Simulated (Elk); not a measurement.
**Electronic structure of magnetic LiMnCl3**

How do the spin channels of LiMnCl3 fill?

Method: PBE with U = 4.90 eV, J = 0.90 eV on Mn d; all-electron APW+lo, Dirac cores, scalar-relativistic bands, in Elk 11.2.3 (patched build).

## (1) Set-up

It takes space group Pm-3m (No. 221, cubic). Conventional cell: a = 3.718 Å, b = 3.718 Å, c = 3.718 Å, α = 90.00°, β = 90.00°, γ = 90.00°. Li has 12 Cl at 2.63 Å nearest. Nearest to Mn lie 6 Cl at 1.86 Å. Cl has 2 Mn at 1.86 Å and 4 Li at 2.63 Å nearest. invented: RbMnF3 (Pm-3m) with Li for Rb, Cl for F. Farther neighbours and most contacts between anions are not listed.

The cell is a made-up one and need not be a known phase.

The Mn–Cl (1.86 Å) distance is far shorter than such contacts usually are: the cell is unrelaxed and compressed, and its state need not be the compound's.

## (2) The magnetic state

Bands and densities of states are read from a converged potential, so the magnetic state comes first.

This is the lowest of the starts that converged (ferro +).

Moments are seeded by fields in the spheres (the last three columns under atoms), set against the wanted direction and reduced each loop.

Input file elk.in:

```
tasks
  0

xctype
  20

rgkmax
  7.0

nempty
  12

swidth
  0.005

reducebf
  0.6

epsengy
  1e-05

maxscl
  100

lmaxi
  2

gmaxvr
  16.0

spinpol
  .true.

sppath
  './'

avec
  7.02526473817 0.00000000000 0.00000000000
  0.00000000000 7.02526473817 0.00000000000
  0.00000000000 0.00000000000 7.02526473817

atoms
  3
  'Li.in'
  1
  0.0000000000 0.0000000000 0.0000000000   0.000000 0.000000 0.000000
  'Mn.in'
  1
  0.5000000000 0.5000000000 0.5000000000   0.000000 0.000000 -0.675000
  'Cl.in'
  3
  0.5000000000 0.0000000000 0.5000000000   0.000000 0.000000 0.000000
  0.5000000000 0.5000000000 0.0000000000   0.000000 0.000000 0.000000
  0.0000000000 0.5000000000 0.5000000000   0.000000 0.000000 0.000000

ngridk
  6 6 6

dft+u
  1 1
  2 2 0.180072 0.033074
```

Started as:

```
$ OMP_NUM_THREADS=2 elk
```

Numbers of over 12 decimals in the logs are rounded to 6 here.

What it wrote:

```text
Warning(linengy): could not find 1 linearisation energies in s.c. loop 1
Warning(linengy): could not find 1 linearisation energies in s.c. loop 2
Warning(linengy): could not find 1 linearisation energies in s.c. loop 3
Warning(linengy): could not find 1 linearisation energies in s.c. loop 4
Warning(linengy): could not find 1 linearisation energies in s.c. loop 5
Warning(linengy): could not find 1 linearisation energies in s.c. loop 6
Warning(linengy): could not find 1 linearisation energies in s.c. loop 7
Warning(linengy): could not find 1 linearisation energies in s.c. loop 8
Warning(linengy): could not find 1 linearisation energies in s.c. loop 9
Warning(linengy): could not find 1 linearisation energies in s.c. loop 10
Warning(linengy): could not find 1 linearisation energies in s.c. loop 11
Warning(linengy): could not find 1 linearisation energies in s.c. loop 12
Warning(linengy): could not find 1 linearisation energies in s.c. loop 13
Warning(linengy): could not find 1 linearisation energies in s.c. loop 14
Warning(linengy): could not find 1 linearisation energies in s.c. loop 15
Warning(linengy): could not find 1 linearisation energies in s.c. loop 16
Warning(linengy): could not find 1 linearisation energies in s.c. loop 17
Warning(linengy): could not find 1 linearisation energies in s.c. loop 18
Warning(linengy): could not find 1 linearisation energies in s.c. loop 19
Warning(linengy): could not find 1 linearisation energies in s.c. loop 20
Warning(linengy): could not find 1 linearisation energies in s.c. loop 21
Warning(linengy): could not find 1 linearisation energies in s.c. loop 22
Warning(linengy): could not find 1 linearisation energies in s.c. loop 23
Warning(linengy): could not find 1 linearisation energies in s.c. loop 24
Warning(linengy): could not find 1 linearisation energies in s.c. loop 25
Warning(linengy): could not find 1 linearisation energies in s.c. loop 26
Warning(linengy): could not find 1 linearisation energies in s.c. loop 27
Warning(linengy): could not find 1 linearisation energies in s.c. loop 28
Warning(linengy): could not find 1 linearisation energies in s.c. loop 29
Warning(linengy): could not find 1 linearisation energies in s.c. loop 30
Warning(linengy): could not find 1 linearisation energies in s.c. loop 31
Warning(linengy): could not find 1 linearisation energies in s.c. loop 32
Warning(linengy): could not find 1 linearisation energies in s.c. loop 33
Warning(linengy): could not find 1 linearisation energies in s.c. loop 34
Warning(linengy): could not find 1 linearisation energies in s.c. loop 35
Warning(linengy): could not find 1 linearisation energies in s.c. loop 36
Warning(linengy): could not find 1 linearisation energies in s.c. loop 37
Warning(linengy): could not find 1 linearisation energies in s.c. loop 38
Warning(linengy): could not find 1 linearisation energies in s.c. loop 39
Warning(linengy): could not find 1 linearisation energies in s.c. loop 40
Warning(linengy): could not find 1 linearisation energies in s.c. loop 41
Warning(linengy): could not find 1 linearisation energies in s.c. loop 42
Warning(linengy): could not find 1 linearisation energies in s.c. loop 43
Warning(linengy): could not find 1 linearisation energies in s.c. loop 44
Warning(linengy): could not find 1 linearisation energies in s.c. loop 45
Warning(linengy): could not find 1 linearisation energies in s.c. loop 46
Warning(linengy): could not find 1 linearisation energies in s.c. loop 47
Warning(linengy): could not find 1 linearisation energies in s.c. loop 48
Warning(linengy): could not find 1 linearisation energies in s.c. loop 49
Warning(linengy): could not find 1 linearisation energies in s.c. loop 50
Warning(linengy): could not find 1 linearisation energies in s.c. loop 51
Warning(linengy): could not find 1 linearisation energies in s.c. loop 52
Warning(linengy): could not find 1 linearisation energies in s.c. loop 53
Warning(linengy): could not find 1 linearisation energies in s.c. loop 54
Warning(linengy): could not find 1 linearisation energies in s.c. loop 55
Warning(linengy): could not find 1 linearisation energies in s.c. loop 56
Warning(linengy): could not find 1 linearisation energies in s.c. loop 57
Warning(linengy): could not find 1 linearisation energies in s.c. loop 58
Warning(linengy): could not find 1 linearisation energies in s.c. loop 59
Warning(linengy): could not find 1 linearisation energies in s.c. loop 60
Warning(linengy): could not find 1 linearisation energies in s.c. loop 61
Warning(linengy): could not find 1 linearisation energies in s.c. loop 62
Warning(linengy): could not find 1 linearisation energies in s.c. loop 63
Warning(linengy): could not find 1 linearisation energies in s.c. loop 64
Warning(gndstate): core states of species 3 leak from the muffin-tin :   0.9095880720E-03
Warning(gndstate): forces or DFT+U at lmaxo under 8 : 6
  [figures from our tests cut]: type lmaxo 8 and lmaxapw 10

--- INFO.OUT ---
┌─────────────────────────┐
│ Elk code version 11.2.3 │
└─────────────────────────┘

All units are atomic (Hartree, Bohr, etc.)

┌─────────────────────────────────────────────────┐
│ Ground-state run starting from atomic densities │
└─────────────────────────────────────────────────┘

Lattice vectors :
   7.025264738       0.000000000       0.000000000
   0.000000000       7.025264738       0.000000000
[...]
order of it for pair densities of each species (exact exchange by exxq0 0: 14) :   11  11   9
Radial integration step length :    1

G-vector grid sizes :     36    36    36
Number of G-vectors :    23871

Maximum angular momentum used for
 APW functions            :    8
 outer part of muffin-tin :    6
 inner part of muffin-tin :    2

Number of empty states         :     60
Total number of valence states :    160
Total number of core states    :     40

Third-order local-orbitals added for an l without core states : T
Total number of local-orbitals :     47

Exchange-correlation functional :     20     0     0
 Perdew-Burke-Ernzerhof, Phys. Rev. Lett. 77, 3865 (1996)
 gradient requirement :    1
 generalised gradient approximation (GGA)

DFT+U calculation
 fully localised limit (FLL)
 see Phys. Rev. B 52, R5467 (1995)
 species : 2 (Mn), l = 2, U =   0.18007200, J =   0.03307400

Smearing type :    3
 Fermi-Dirac
Smearing width :   0.5000000000E-02
Effective electronic temperature (K) :    1578.875124

Mixing type :    3
 Broyden mixing, J. Phys. A: Math. Gen. 17, L317 (1984)

Kohn-Sham potential initialised from atomic data

┌──────────────────────────────┐
│ Self-consistent loop started │
└──────────────────────────────┘

┌─────────────────┐
│ Loop number : 1 │
└─────────────────┘

Energies :
 Fermi                       :     0.320735
 sum of occupied eigenvalues :     -1451.5554652194
 electron kinetic            :      2580.8662499727
 core electron kinetic       :      2388.3031674013
 Coulomb                     :     -4992.4609876245
 Coulomb potential           :     -3827.8340781669
 nuclear-nuclear             :     -413.65310930006
 electron-nuclear            :     -5340.3099428394
 Hartree                     :      761.50206451497
 Madelung                    :     -3078.5439485411
 xc potential                :     -204.50602202185
 xc effective B-field        :    -0.52054090135004E-01
 external B-field            :      0.000000
 exchange                    :     -136.97457096081
 correlation                 :     -3.415138
 DFT+U                       :     0.238440
 electron entropic           :    -0.52408796769261E-02
 total energy                :     -2551.7512478894
 (external B-field energy excluded from total)

Density of states at Fermi energy :    67.49690330
 (states/Hartree/unit cell)

Estimated indirect band gap :   0.1623327313E-03
 from k-point 14 to k-point 17
Estimated direct band gap   :   0.4372833526E-02
 at k-point 17

Charges :
 core                        :    40.00000000
 valence                     :    39.00000000
 interstitial                :    11.07922105
 muffin-tins (core leakage)
  species : 1 (Li)
   atom 1                    :    2.085126796     (   0.000000000    )
  species : 2 (Mn)
   atom 1                    :    23.80710297     ( -0.1975362789E-06)
  species : 3 (Cl)
   atom 1                    :    14.00951639     (  0.9002687969E-03)
   atom 2                    :    14.00951639     (  0.9002687969E-03)
   atom 3                    :    14.00951639     (  0.9002687969E-03)
 total in muffin-tins        :    67.92077895
 total calculated charge     :    78.99694429
 total charge                :    79.00000000
 error                       :   0.3055708556E-02

Moments :
 interstitial                :   0.2329317006
 muffin-tins
  species : 1 (Li)
   atom 1                    :   0.7661699709E-02
  species : 2 (Mn)
   atom 1                    :    1.501922643
  species : 3 (Cl)
   atom 1                    :   0.6539501677E-01
   atom 2                    :   0.6539501677E-01
   atom 3                    :   0.6539501677E-01
 total in muffin-tins        :    1.705769393
 total moment                :    1.938701094

[... earlier loops left out ...]

┌──────────────────┐
│ Loop number : 64 │
└──────────────────┘

Energies :
 Fermi                       :     0.504595
 sum of occupied eigenvalues :     -1437.4745358906
 electron kinetic            :      2577.5471068198
 core electron kinetic       :      2387.4583244061
 Coulomb                     :     -4987.9771828302
 Coulomb potential           :     -3833.8243765954
 nuclear-nuclear             :     -413.65310930006
 electron-nuclear            :     -5325.2228188215
 Hartree                     :      750.89874529140
 Madelung                    :     -3071.0649945325
 xc potential                :     -181.17076880035
 xc effective B-field        :    -0.26497253883965E-01
 external B-field            :      0.000000
 exchange                    :     -136.48428754819
 correlation                 :     -3.411862
 DFT+U                       :     0.206282
 electron entropic           :    -0.46343620740587E-02
 total energy                :     -2550.1245783004
 (external B-field energy excluded from total)

Density of states at Fermi energy :    55.93498245
 (states/Hartree/unit cell)

Estimated indirect band gap :   0.1942584513E-02
 from k-point 9 to k-point 2
Estimated direct band gap   :   0.2855677093E-02
 at k-point 20

Charges :
 core                        :    40.00000000
 valence                     :    39.00000000
 interstitial                :    11.49059288
 muffin-tins (core leakage)
  species : 1 (Li)
   atom 1                    :    2.122925395     (   0.000000000    )
  species : 2 (Mn)
   atom 1                    :    23.24749934     ( -0.1974877719E-06)
  species : 3 (Cl)
   atom 1                    :    14.04632746     (  0.9095880720E-03)
   atom 2                    :    14.04632746     (  0.9095880720E-03)
   atom 3                    :    14.04632746     (  0.9095880720E-03)
 total in muffin-tins        :    67.50940712
 total calculated charge     :    78.99683124
 total charge                :    79.00000000
 error                       :   0.3168760352E-02

Moments :
 interstitial                :   0.1209592395
 muffin-tins
  species : 1 (Li)
   atom 1                    :   0.7751173485E-02
  species : 2 (Mn)
   atom 1                    :    1.013866190
  species : 3 (Cl)
   atom 1                    :   0.2972067716E-01
   atom 2                    :   0.2972067716E-01
   atom 3                    :   0.2972067716E-01
 total in muffin-tins        :    1.110779395
 total moment                :    1.231738634

┌──────────────────────────────┐
│ Self-consistent loop stopped │
└──────────────────────────────┘

Warning : core states of species 3 leak from the muffin-tin :   0.9095880720E-03

Warning : forces or DFT+U at lmaxo under 8 : 6

Wrote STATE.OUT
```

It took 9 min on 2 threads of Arm Neoverse V1, shared host; peak memory 0.2 GiB.

Spin moment in the muffin-tin sphere by atom:

```csv
atom,spin moment in the muffin-tin sphere (μB)
Li1,0.01
Mn2,1.01
Cl3,0.03
Cl4,0.03
Cl5,0.03
```

Numbers from this step:

- density of states at the Fermi level: 2.056 states/eV/cell
- moment between the spheres: 0.1210 μB
- magnetization: 1.232 μB
- final state: ferromagnetic

## (3) Bands and density of states

The potential is kept. Point names follow a standard table for this cell's lattice and can differ from other conventions. The density of states is interpolated from the levels on the mesh (so its value at the Fermi level can differ from the smeared one of the ground-state run), and the bands are solved anew along a path of special points.

elk.in, as its differences from that of step 2:

```diff
@@ -1,3 +1,7 @@
 tasks
-  0
+  10
+  20
+  15
+  33
+  73
 
@@ -48,3 +52,3 @@
   1
-  0.5000000000 0.5000000000 0.5000000000   0.000000 0.000000 -0.675000
+  0.5000000000 0.5000000000 0.5000000000   0.000000 0.000000 -0.000675
   'Cl.in'
@@ -61 +65,22 @@
   2 2 0.180072 0.033074
+
+wplot
+  300 60 1
+  -0.35000 0.25000
+
+plot1d
+  7 84
+  0.00000000 0.00000000 0.00000000
+  0.00000000 0.50000000 0.00000000
+  0.50000000 0.50000000 0.00000000
+  0.00000000 0.00000000 0.00000000
+  0.50000000 0.50000000 0.50000000
+  0.00000000 0.50000000 0.00000000
+  0.50000000 0.50000000 0.50000000
+
+plot3d
+  0 0 0
+  1 0 0
+  0 1 0
+  0 0 1
+  19 19 19
```

Started as:

```
$ OMP_NUM_THREADS=2 elk
```

What it wrote:

```text
┌─────────────────────────────────┐
│ Elk code version 11.2.3 started │
└─────────────────────────────────┘

Info(readinput): the functional depends on the density's gradient
 muffin-tin radial points multiplied by    2.00000
 (not where nrmtscf is given)

┌───────────────────┐
│ Current task : 10 │
└───────────────────┘
Info(checkmt): changed muffin-tin radius of species 2 (Mn) from   2.4000 to   1.8066
Info(checkmt): changed muffin-tin radius of species 3 (Cl) from   2.2000 to   1.6560

Info(writedos):
 Total density of states written to TDOS.OUT

 Partial density of states written to PDOS_Sss_Aaaaa.OUT
 for all species and atoms

 Spin-quantisation axis :    0.000000000       0.000000000       1.000000000

 Eigenvalues of a random matrix symmetrised with the site
 symmetries in the Yₗₘ basis written to ELMIREP.OUT for all
 species and atoms. Degenerate eigenvalues correspond to
 irreducible representations of each site symmetry group

 Interstitial density of states written to IDOS.OUT

 Fermi energy is at zero in plots

 DOS units are states/Hartree/unit cell

┌───────────────────┐
│ Current task : 20 │
└───────────────────┘

Info(bandstr):
 Band structure plot written to BAND.OUT

 Fermi energy is at zero in plot

 Vertex location lines written to BANDLINES.OUT

┌───────────────────┐
│ Current task : 15 │
└───────────────────┘

Warning(linengy): could not find 1 linearisation energies in s.c. loop 1

Info(writelsj):
 muffin-tin L, S and J expectation values written to LSJ.OUT

┌───────────────────┐
│ Current task : 33 │
└───────────────────┘

Info(rhoplot): 3D density plot written to RHO3D.OUT

┌───────────────────┐
│ Current task : 73 │
└───────────────────┘

Info(vecplot):
 3D magnetisation density written to MAG3D.OUT

┌──────────────────┐
│ Elk code stopped │
└──────────────────┘
```

Elapsed: 87 s, on 2 threads; peak memory 0.3 GiB.

Electronic bands along the path, in eV, zero at the Fermi level; # counts the bands kept:

```csv
point,#12,#13,#14,#26,#27,#28,#29,#30
Γ,-0.61,-0.61,0.92,-3.01,-3.01,-3.00,-0.09,-0.09
0.45 of the way,-0.45,0.65,2.20,-3.62,-1.14,-1.14,0.08,0.98
X,-0.33,0.88,5.17,-3.52,0.21,0.60,0.61,1.15
0.45 of the way,0.61,2.70,3.88,-1.05,0.40,0.64,1.10,2.97
M,0.95,2.45,5.32,0.55,0.70,0.70,1.45,2.52
halfway,0.46,2.64,3.19,-0.93,-0.84,-0.79,0.94,3.01
Γ,-0.61,-0.61,0.92,-3.01,-3.01,-3.00,-0.09,-0.09
halfway,2.62,3.08,3.09,-0.92,-0.79,-0.79,2.73,3.49
R,-0.05,7.60,7.60,0.03,0.53,0.53,0.53,7.63
halfway,1.80,3.22,4.17,-0.85,0.38,0.38,1.88,3.65
X,-0.33,0.88,5.17,-3.52,0.21,0.60,0.61,1.15
0.47 of the way,2.05,2.88,3.81,-0.99,0.39,0.40,2.13,3.31
R,-0.05,7.60,7.60,0.03,0.53,0.53,0.53,7.63
```

The density of states has structure finer than the step of the table below, so its rows give means over 1 eV, whole bins alone (the curve runs from -9.52 to 6.75 eV). Peaks (eV: height): up -9.0: 2.04, -2.9: 1.55, -1.6: 3.37, 6.5: 1.64; down -8.7: 1.90, -4.2: 1.54, 0.3: 2.83, 2.8: 1.14; Li1 p up 2.4: 0.0598, 4.1: 0.0456, 6.0: 0.138, 6.6: 0.154; Li1 p down 2.0: 0.0513, 2.8: 0.0559, 6.2: 0.154; Mn2 d up -9.0: 0.500, -1.6: 2.00, 1.7: 0.325.

Table of density of states by energy, zero at the Fermi level; means over each step; 7 of 8 lines; values in states/eV/cell:

```csv
energy (eV),up,down,Li1 p up,Li1 p down,Mn2 d up,Mn2 d down,Cl3 p up
-9,1.56,1.66,0.00266,0.00497,0.318,0.256,0.185
-8,0.681,0.916,4.6e-4,0.00152,0.124,0.134,0.0788
-7,0.615,0.633,0.00141,0.00152,0.0900,0.0602,0.0716
-6,0.708,0.542,0.00272,0.00199,0.116,0.0380,0.0825
-5,1.13,1.12,0.00366,0.00413,0.132,0.0876,0.156
-4,0.852,1.08,0.00261,0.00313,0.0722,0.102,0.140
-3,1.08,0.585,0.00261,7.8e-4,0.257,0.0250,0.144
-2,1.92,0.451,0.00920,9.4e-4,1.06,0.146,0.117
-1,0.495,0.591,0.00219,0.00209,0.290,0.309,0.0306
0,0.211,1.92,7.2e-4,0.00986,0.127,1.19,0.00268
1,0.649,0.648,0.0120,0.00954,0.273,0.331,0.0128
2,0.777,0.814,0.0332,0.0357,0.210,0.223,0.0169
3,0.430,0.587,0.0312,0.0332,0.0786,0.159,0.00789
4,0.534,0.461,0.0373,0.0310,0.108,0.0953,0.0147
5,0.756,0.730,0.0512,0.0503,0.114,0.129,0.0247
6,1.03,0.980,0.0934,0.0927,0.0846,0.0915,0.0364
```

## (4) Summary of results

```json
{
  "state": "ferromagnetic",
  "largest moment": "1.01 μB"
}
```

**Reading.** Right at the Fermi level (the table gives means over its steps) the density of states is 0.21 states/eV a cell for spin up and 2.1 for spin down. Within the window shown, the centres of the Mn2 d states of the two spins lie 1.2 eV apart, a rough measure of the splitting of the spins, to which the U adds. The state is the lowest of the starts that converged; no opposed start was among them. These are Kohn–Sham levels without spin–orbit coupling. The net moment is no whole number, as in a metal, where a U can create or inflate moments that the crystal lacks. With a GGA and lmaxo under 10 this build's totals carry angular errors that reach some ten meV an atom in oxides, so smaller differences are in doubt. A linearisation energy was not found in some loops, which can move the energies.

[Logs and program files are shortened in this print: banners, set-up blocks, solver, clock and traceback lines can be left out without a mark of their own.]

[Logs are printed without paths, hosts, clocks, repeated set-up lines and the standing remarks that a program may print on its own settings, such as how far it seeks lower states.]

[Hosts, paths, dates, database ids (printed as entryN), source tags and the programs' standing remarks are cut or masked in the printed files.]

[Where a cell is said to come from a database of computed structures, the database is the Materials Project.]
